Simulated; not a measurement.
## Polarisability and absorbance of two-dimensional TiS2

Wanted: the polarisability per area and the absorbance of a TiS2 sheet.

Calculated with an electronic-structure code; DFT, PBE, plane-wave PAW, default files, scalar-relativistic, independent-particle optical response without local fields.

## Step 1: The structure

The cell holds 3 atoms: 1 Ti and 2 S. Cell: a = 3.412 Å, b = 3.412 Å, c = 29.495 Å, α = 90.0°, β = 90.0°, γ = 120.0°. It derives from TiS2. One layer cut from layered TiS2. Vacuum lies along c. The height across the vacuum is the one that the program set for its solve, not the one typed.

## Step 2: Relaxation

Spectra hang on bond lengths, so the cell is first brought to its minimum.

This step: DFT, PBE, plane-wave PAW, default files, scalar-relativistic, relaxation.

Input file input.yaml:

```yaml
crystal:
  lattice:
    - [3.412, 0.0, 0.0]
    - [-1.706, 2.95487868, 0.0]
    - [0.0, 0.0, 18.8475]
  atoms:
    - { symbol: Ti, position: [0.0, 0.0, 0.5] }
    - { symbol: S, position: [0.33333333, 0.66666667, 0.42445948] }
    - { symbol: S, position: [0.66666667, 0.33333333, 0.57554052] }
  periodic: [true, true, false]
kpoints:
  mp_grid: { grid: [9, 9, 1] }
scf:
  occupations: { method: fermi_dirac, width: 0.05 }
hamiltonian:
  xc: pbe
  pseudopotentials: { kind: paw }
output:
  forces: true
  stress: true
relax:
  f_tol: 0.02
  max_steps: 50
  cell: {}
```

Run with:

```bash
$ dft run input.yaml --threads 4 --pin off --max-ram 8192MiB --backend cpu --events-out ev --progress --plain --runs-dir out
```

Numbers of over 12 decimals in the logs are rounded to 6 here.

The program printed:

```text
Warning: crystal.periodic: the lattice vector that does not repeat stood 0.000° off the slab's normal, 18.848 Å along it as the deck builds it. The run solves the slab on a vector along the normal, 29.495 Å long, with every atom where it was (on the deck's vector they left 16.00 Å outside them, and the widest stretch free of ions among them is 1.42 Å). A fractional position that the run reports is one of the run's ce [...]
crystal.periodic: the lattice vector that does not repeat stood 0.000° off the slab's normal, 18.848 Å along it as the deck builds it. The run solves the slab on a vector along the normal, 29.495 Å long, with every atom where it was (on the deck's vector they left 16.00 Å outside them, and the widest stretch free of ions among them is 1.42 Å). A fractional position that the run reports is one of the run's cell, which [...]
Engine: dft, x86_64-unknown-linux-gnu
Pseudopotentials: kind: paw
Pseudopotential: Ti, paw, valence charge 12, recommended cutoff 420 eV (normal), Ti.paw
Pseudopotential: S, paw, valence charge 6, recommended cutoff 420 eV (normal), S.paw
Functional definition: PBE
  parameter kappa = 0.804
  parameter beta = 0.066725
  exchange = pbe_x(kappa = kappa, mu = beta*pi^2/3)
  correlation = pbe_c(beta = beta)
Crystal: 3 atoms, lattice volume = 297.370 Å³
Basis set: ecut = 420 eV, 5835 PW (Γ), exchange–correlation on 48×48×400 points (8 copies of the dense FFT grid, shifted against one another)
Bands: 16, of which v1, the nominal top of the filled ones, is band 12 counted from 1 (11 counted from 0)
Symmetry: 12 space group operations
Space group: P-3m1 (ITA 164), of the structure as read, at distance tolerance 6.7e-5 Å
k-points: 12 of 81
Non-local potential: Ti, projectors of the file, l = 0: 3, l = 1: 2, l = 2: 3, l = 3: 1
Non-local potential: S, projectors of the file, l = 0: 2, l = 1: 2, l = 2: 2
PAW form: soft (Blöchl's): semilocal exchange-correlation on the pseudo side does not see the compensation charge
PAW one-centre angular grid: Ti, 590 points (default); XC on 64 Gauss nodes
PAW one-centre angular grid: S, 110 points (default); XC on 64 Gauss nodes
Initial density: superposition of atomic densities (neutral atoms: chi_scale 0, normalization atom), corrected by the library's trained network
Initial wavefunctions: pseudopotential atomic-orbital guess
Functional: x = pbe(κ = 0.804, μ = 0.219515), c = pbe(β = 0.066725)
SCF iter   1: F=—  HF=-4307.692521 eV  |F-HF|=—  |Δ(HF+E_count)|=         —  Δρ=1.31e-3  dr2=9.84e-3  ethr=1.77e-3  ⟨swp⟩=11.9  Hψ=1630  notcnv=0
preconditioner: auto → LDOS  [metal: Δε(μ)=0.101 eV  Ē_g=6.917 eV  σ=0.050 eV  W_gap=0.41  n_scr=16 (ndim 8)  ℏωp=8.6 eV  f_vac=0.772  D(μ)=0.63/eV (n_scr^D=4)  β→1.0]
SCF iter   2: F=—  HF=-4307.695409 eV  |F-HF|=—  |Δ(HF+E_count)|=   2.89e-3  Δρ=2.22e-3  dr2=3.48e-2  ethr=4.10e-5  ⟨swp⟩=3.6  Hψ=581  notcnv=0
SCF iter   3: F=—  HF=-4307.691711 eV  |F-HF|=—  |Δ(HF+E_count)|=   3.70e-3  Δρ=3.92e-4  dr2=1.11e-3  ethr=4.10e-5  ⟨swp⟩=2.2  Hψ=326  notcnv=0
SCF iter   4: F=—  HF=-4307.691572 eV  |F-HF|=—  |Δ(HF+E_count)|=   1.38e-4  Δρ=7.17e-5  dr2=2.61e-5  ethr=4.62e-6  ⟨swp⟩=2.7  Hψ=340  notcnv=0
SCF iter   5: F=—  HF=-4307.691434 eV  |F-HF|=—  |Δ(HF+E_count)|=   1.39e-4  Δρ=1.07e-5  dr2=5.85e-7  ethr=1.09e-7  ⟨swp⟩=2.8  Hψ=361  notcnv=0
SCF iter   6: F=-4307.691434 eV  HF=-4307.691434 eV  |F-HF|=9.57e-9  |Δ(HF+E_count)|=   4.70e-7  Δρ=2.38e-6  dr2=1.27e-8  ethr=4.17e-10  ⟨swp⟩=7.3  Hψ=975  notcnv=0
SCF 1 converged in 6 iterations: F = -4307.691434 eV  dr2 = 1.27e-8
  greatest PAW one-centre occupation: 0.999 electrons in one spin orbital (limit 2), on the Ti atom at site 0 (counted from 0), in its partial waves of l = 0
relax step   1: F+E_penalty+E_count = -4307.69143404 eV  Δ(F+E_penalty+E_count) = +0.000e0 eV  max|allowed force component| = 2.695e-2 eV/Å  Δτ_max = 0.0000 Å  P = -0.069 N/m  Ω = 297.370 Å³  fix = [c, alpha, beta]  reactions: c -0.000 N/m  (6 SCF iters, dr2 threshold 1.00e-7 eV, accepted)
Crystal: 3 atoms, lattice volume = 297.478 Å³
Initial density: handed on by an earlier stage of this run
Initial wavefunctions: those handed on with the density
iter 1 solved again at ethr=2.27e-7 eV; its pass at ethr=3.10e-3 eV (dr2=5.44e-5 eV) is discarded
SCF iter   1: F=—  HF=-4307.691640 eV  |F-HF|=—  |Δ(HF+E_count)|=         —  Δρ=8.97e-5  dr2=6.00e-5  ethr=2.27e-7  ⟨swp⟩=3.7  Hψ=1637  notcnv=0
preconditioner: auto → LDOS  [insulator: Δε(μ)=0.564 eV  Ē_g=6.892 eV  σ=0.050 eV  W_gap=0.52  n_scr=16 (ndim 8)  ℏωp=8.6 eV  f_vac=0.772  D(μ)=0.69/eV (n_scr^D=6)  ε∞_Penn≈2.6  β→1.0]
SCF iter   2: F=—  HF=-4307.691592 eV  |F-HF|=—  |Δ(HF+E_count)|=   4.77e-5  Δρ=1.48e-4  dr2=2.01e-4  ethr=2.27e-7  ⟨swp⟩=2.8  Hψ=353  notcnv=0
SCF iter   3: F=—  HF=-4307.691568 eV  |F-HF|=—  |Δ(HF+E_count)|=   2.37e-5  Δρ=2.29e-5  dr2=3.33e-6  ethr=2.27e-7  ⟨swp⟩=2.2  Hψ=274  notcnv=0
SCF iter   4: F=—  HF=-4307.691488 eV  |F-HF|=—  |Δ(HF+E_count)|=   8.01e-5  Δρ=3.70e-6  dr2=7.13e-8  ethr=1.39e-8  ⟨swp⟩=2.9  Hψ=320  notcnv=0
SCF iter   5: F=-4307.691488 eV  HF=-4307.691488 eV  |F-HF|=6.57e-10  |Δ(HF+E_count)|=   2.80e-8  Δρ=1.13e-6  dr2=7.22e-9  ethr=1.89e-10  ⟨swp⟩=6.8  Hψ=901  notcnv=0
SCF 2 converged in 5 iterations: F = -4307.691488 eV  dr2 = 7.22e-9
relax step   2: F+E_penalty+E_count = -4307.69148826 eV  Δ(F+E_penalty+E_count) = -5.422e-5 eV  max|allowed force component| = 6.537e-3 eV/Å  Δτ_max = 0.0031 Å  P = -0.002 N/m  Ω = 297.478 Å³  energy of the carried Pulay correction = -1.136e-6 eV  fix = [c, alpha, beta]  reactions: c -0.000 N/m  (5 SCF iters, dr2 threshold 4.54e-8 eV, accepted)
Initial wavefunctions: pseudopotential atomic-orbital guess (no wavefunctions were taken with the density)
iter 1 solved again at ethr=4.06e-7 eV; its pass at ethr=3.10e-3 eV (dr2=9.75e-5 eV) is discarded
SCF iter   1: F=—  HF=-4307.691638 eV  |F-HF|=—  |Δ(HF+E_count)|=         —  Δρ=1.63e-6  dr2=8.11e-9  ethr=4.06e-7  ⟨swp⟩=4.9  Hψ=2411  notcnv=0
eigensolver tolerance schedule: the retry pair's looser diagonalisation over-reported the residual by 12014.42 of it (diagonalisation noise at an unbounded share of the residual, at the tolerance the schedule requests for it); recorded, not acted on — ethr = c·dr2/N_el stays at c = 1.0e-1
preconditioner: auto → LDOS  [insulator: Δε(μ)=0.563 eV  Ē_g=6.894 eV  σ=0.050 eV  W_gap=0.52  n_scr=16 (ndim 8)  ℏωp=8.6 eV  f_vac=0.772  D(μ)=0.68/eV (n_scr^D=6)  ε∞_Penn≈2.6  β→1.0]
SCF iter   2: F=—  HF=-4307.691489 eV  |F-HF|=—  |Δ(HF+E_count)|=   1.49e-4  Δρ=1.79e-6  dr2=1.50e-8  ethr=3.38e-11  ⟨swp⟩=6.0  Hψ=732  notcnv=0
SCF iter   3: F=—  HF=-4307.691489 eV  |F-HF|=—  |Δ(HF+E_count)|=  8.26e-10  Δρ=7.82e-7  dr2=1.00e-9  ethr=3.38e-11  ⟨swp⟩=2.6  Hψ=353  notcnv=0
SCF iter   4: F=—  HF=-4307.691489 eV  |F-HF|=—  |Δ(HF+E_count)|=  3.23e-10  Δρ=4.40e-7  dr2=2.32e-10  ethr=4.17e-12  ⟨swp⟩=2.8  Hψ=324  notcnv=0
SCF iter   5: F=—  HF=-4307.691489 eV  |F-HF|=—  |Δ(HF+E_count)|=  1.64e-10  Δρ=3.00e-7  dr2=4.16e-10  ethr=1.00e-12  ⟨swp⟩=3.0  Hψ=335  notcnv=0
SCF iter   6: F=-4307.691489 eV  HF=-4307.691489 eV  |F-HF|=3.64e-12  |Δ(HF+E_count)|=  4.73e-10  Δρ=5.06e-8  dr2=3.23e-12  ethr=1.00e-12  ⟨swp⟩=7.7  Hψ=1292  notcnv=0
SCF 3 converged in 6 iterations: F = -4307.691489 eV  dr2 = 3.23e-12
relax step   3: F+E_penalty+E_count = -4307.69148897 eV  Δ(F+E_penalty+E_count) = -7.141e-7 eV  max|allowed force component| = 6.508e-3 eV/Å  Δτ_max = 0.0000 Å  P = -0.002 N/m  Ω = 297.478 Å³  fix = [c, alpha, beta]  reactions: c -0.000 N/m  stress off target by 2.33e-3 N/m on what of the cell is left free  SCF on the basis re-selected at this cell (its energy is not comparable with the rows above)  (6 SCF iters)
basis re-selected at this cell: Δ(F+E_penalty+E_count) = -7.141e-7 eV, ΔP = -0.000 N/m vs the last step (what re-selecting the basis moved, of the pressure what is left beyond the Pulay correction that the steps carried, after the strain that the cell walked since its last selection, with what the two solves' SCF thresholds leave and, on support functions, any second-order correction that the steps lacked; it is no m [...]
SCF converged after 6 iterations
Free energy (F): -4307.691489 eV
Harris-Foulkes:  -4307.691489 eV  (|F-HF|=3.64e-12)
Internal energy: -4307.685978 eV  (E = F + TS)
E sigma→0 (E₀):  -4307.688733 eV
Entropy (-TS):   -0.005511 eV (-1.837 meV/atom)
Fermi energy:    -5.784831 eV
--- Per-component energies (eV) ---
  E_band       = -540.931498
  E_kinetic    = 484.632517
  E_local      = -32612.526267  (includes V_loc(G=0)·N_el)
  E_nonlocal   = 62.602363
  E_hartree    = 16000.037080
  E_xc         = -292.131992
  E_vxc        = -297.329747  (∫ρ·V_xc dr)
  E_paw        = -2246.717443  (= ΣΔE_a)
  E_vpaw       = -178.384718  (= ΣTr[D̂ρ^β])
  E_aug_tail   = 0.000135  (compensation charges beyond the density's cutoff)
  E_ewald      = 14296.417630
  E_smearing   = -0.005511  (= −TS)
  E_closure    = 0.000000  (closes the sum)
  Σ components = -4307.691489   (vs F -4307.691489, Δ=0.00e0)
--- Forces (eV/Å), atoms counted from 1 ---
  atom   1  Ti     0.00000000     0.00000000     0.00000000
  atom   2  S      0.00000000     0.00000000    -0.00650809
  atom   3  S      0.00000000     0.00000000     0.00650809
  max |Σ_I F_I| component: 1.05e-30 eV/Å
--- 2D stress c σ (N/m, compression-positive) ---
       -0.002331       0.000000       0.000000
        0.000000      -0.002331       0.000000
        0.000000       0.000000      -0.000000
  P = ½ c Tr σ = -0.0023 N/m
--- Relaxed structure (2 steps of the walk, 2 accepted, 1 SCFs on fresh bases) ---
  F+E_penalty+E_count = -4307.69148897 eV   max|allowed force component| = 6.508e-3 eV/Å   (the final SCF, on the basis selected at the relaxed cell)
  cell:  # Å, volume = 297.4783 Å³
    - [3.412621, 0, 0]
    - [-1.706311, 2.955417, 0]
    - [0, 0, 29.495000]
  atoms:
    - { symbol: Ti, position: [0, 0, 0.319503] }
    - { symbol: S, position: [0.333333, 0.666667, 0.271338] }
    - { symbol: S, position: [0.666667, 0.333333, 0.367669] }
```

Run time: 1.9 s. Hardware: 4 threads of AMD EPYC 9R45, shared host; peak memory 0.63 GiB; 4.8 s of CPU time.

With the open boundary the program solves in a cell lengthened to 29.5 Å along the normal; volumes below are of that cell.

Little changed from the start: no atom moved by 0.005 Å and no cell edge by 0.1 %.

## Step 3: Ground state and bands

The self-consistent density comes first; it also tells whether there is a gap, which decides the occupations and the need for a Drude term.

This step: DFT, PBE, plane-wave PAW, default files, scalar-relativistic, ground state.

The cell differs from the one that the last finished run ended in (c 29.495 → 17.840 Å).

Input file input.yaml:

```yaml
crystal:
  lattice:
    - [3.4126214881, 0.0, 0.0]
    - [-1.7063107441, 2.9554169022, 0.0]
    - [0.0, 0.0, 17.84]
  atoms:
    - { symbol: Ti, position: [0.0, 0.0, 0.5] }
    - { symbol: S, position: [0.3333333333, 0.6666666667, 0.4203677554] }
    - { symbol: S, position: [0.6666666667, 0.3333333333, 0.5796322446] }
kpoints:
  mp_grid: { grid: [9, 9, 1] }
  band_path:
    path:
      - [0.0, 0.0, 0.0]
      - [0.5, 0.0, 0.0]
      - [0.33333333, 0.33333333, 0.0]
      - [0.0, 0.0, 0.0]
    npoints: 20
scf:
  occupations: { method: fermi_dirac, width: 0.05 }
  n_extra_bands: 7
hamiltonian:
  xc: pbe
  pseudopotentials: { kind: paw }
output:
  forces: true
  stress: true
  populations: true
  write_bands: true
```

The program printed:

```text
[...]
Crystal: 3 atoms, lattice volume = 179.929 Å³
Basis set: ecut = 420 eV, 3551 PW (Γ), exchange–correlation on 48×48×240 points (8 copies of the dense FFT grid, shifted against one another)
Bands: 19, of which v1, the nominal top of the filled ones, is band 12 counted from 1 (11 counted from 0)
Symmetry: 12 space group operations
[...]
k-points: 12 of 81
[...]
SCF iter   1: F=—  HF=-4307.690095 eV  |F-HF|=—  |Δ(HF+E_count)|=         —  Δρ=1.88e-3  dr2=1.48e-2  ethr=1.77e-3  ⟨swp⟩=8.3  Hψ=1505  notcnv=0  defer=1
[...]
SCF iter   6: F=-4307.691489 eV  HF=-4307.691489 eV  |F-HF|=9.00e-8  |Δ(HF+E_count)|=   4.49e-7  Δρ=4.73e-6  dr2=5.94e-8  ethr=4.17e-10  ⟨swp⟩=10.9  Hψ=1280  notcnv=0
SCF 1 converged in 6 iterations: F = -4307.691489 eV  dr2 = 5.94e-8
[...]
NSCF: frozen V_eff on 61 k-points
SCF converged after 6 iterations
Free energy (F): -4307.691489 eV
[...]
Internal energy: -4307.685979 eV  (E = F + TS)
E sigma→0 (E₀):  -4307.688734 eV
Entropy (-TS):   -0.005510 eV (-1.837 meV/atom)
Fermi energy:    -1.447026 eV
[...]
--- Forces (eV/Å), atoms counted from 1 ---
  atom   1  Ti    -0.00000000     0.00000000     0.00000000
  atom   2  S     -0.00000000    -0.00000000    -0.00655384
  atom   3  S      0.00000000     0.00000000     0.00655384
  max |Σ_I F_I| component: 1.85e-17 eV/Å
--- Stress (GPa, compression-positive) ---
       -0.000974      -0.000000       0.000000
       -0.000000      -0.000974      -0.000000
        0.000000      -0.000000       0.016674
  P = ⅓ Tr σ = 0.0049 GPa (0.049 kbar)
--- Band table (eV; the first three rows and the last of 12) ---
  k-point 0: bands = [... 8 lower, -4.2188, -2.8642, -1.4434, -1.4434, -1.0087, -1.0087, -0.3684, 2.1542, ... 3 higher]
  k-point 1: bands = [... 8 lower, -4.1698, -2.5568, -2.4918, -2.0067, -0.8371, -0.4753, -0.1170, 1.6996, ... 3 higher]
  k-point 2: bands = [... 8 lower, -4.0821, -4.0014, -2.5674, -2.4239, -1.0104, -0.0417, 0.2003, 1.3837, ... 3 higher]
  k-point 11: bands = [... 8 lower, -5.4747, -4.0915, -3.8488, -3.8488, -0.3322, 0.1489, 0.1489, 1.7520, ... 3 higher]
--- Löwdin populations: 3 sites ---
  site symbol       q [e]
     0     Ti     11.2078
     1      S      6.3179
     2      S      6.3179
  spilling = 0.006516 (of n_electrons = 24.000000)
```

It took 0.63 s on 4 threads; peak memory 0.52 GiB; 2.1 s of CPU time.

This step gave:

```
free energy                  : -4307.6915 eV
Fermi energy                 : -1.447 eV
electrons                    : 24
symmetry operations          : 12
gap on the path              : 0.05950 eV
least direct gap on the path : 0.4347 eV
```

The gap, 0.06 eV, is so small that the occupations stay smeared, and the carriers that the smearing makes get a Drude term. The cell is left with forces up to 0.01 eV/Å after its relaxation.

The electronic bands at the labelled points (eV, zero at the Fermi level; v1 is the highest filled band, c1 the lowest empty one):

```csv
point,v4,v3,v2,v1,c1,c2,c3,c4
Γ,-2.77,-1.42,0.00,0.00,0.44,0.44,1.08,3.60
halfway,-2.89,-2.62,-1.22,-1.05,0.38,1.46,1.70,2.89
M,-2.84,-2.73,-1.93,-1.40,0.06,1.47,1.85,3.58
halfway,-2.94,-2.80,-2.35,-2.02,0.72,1.54,1.72,3.07
K,-4.03,-2.64,-2.40,-2.40,1.11,1.60,1.60,3.20
halfway,-3.22,-2.50,-2.03,-1.08,0.78,1.28,1.80,2.82
Γ,-2.77,-1.42,0.00,0.00,0.44,0.44,1.08,3.60
```

(Part 1 of 2 ends here.)

[Logs are printed without paths, hosts, clocks, repeated set-up lines and the standing remarks that a program may print on its own settings, such as how far it seeks lower states.]

[Hosts, paths, dates, database ids (printed as entryN), source tags and the programs' standing remarks are cut or masked in the printed files.]
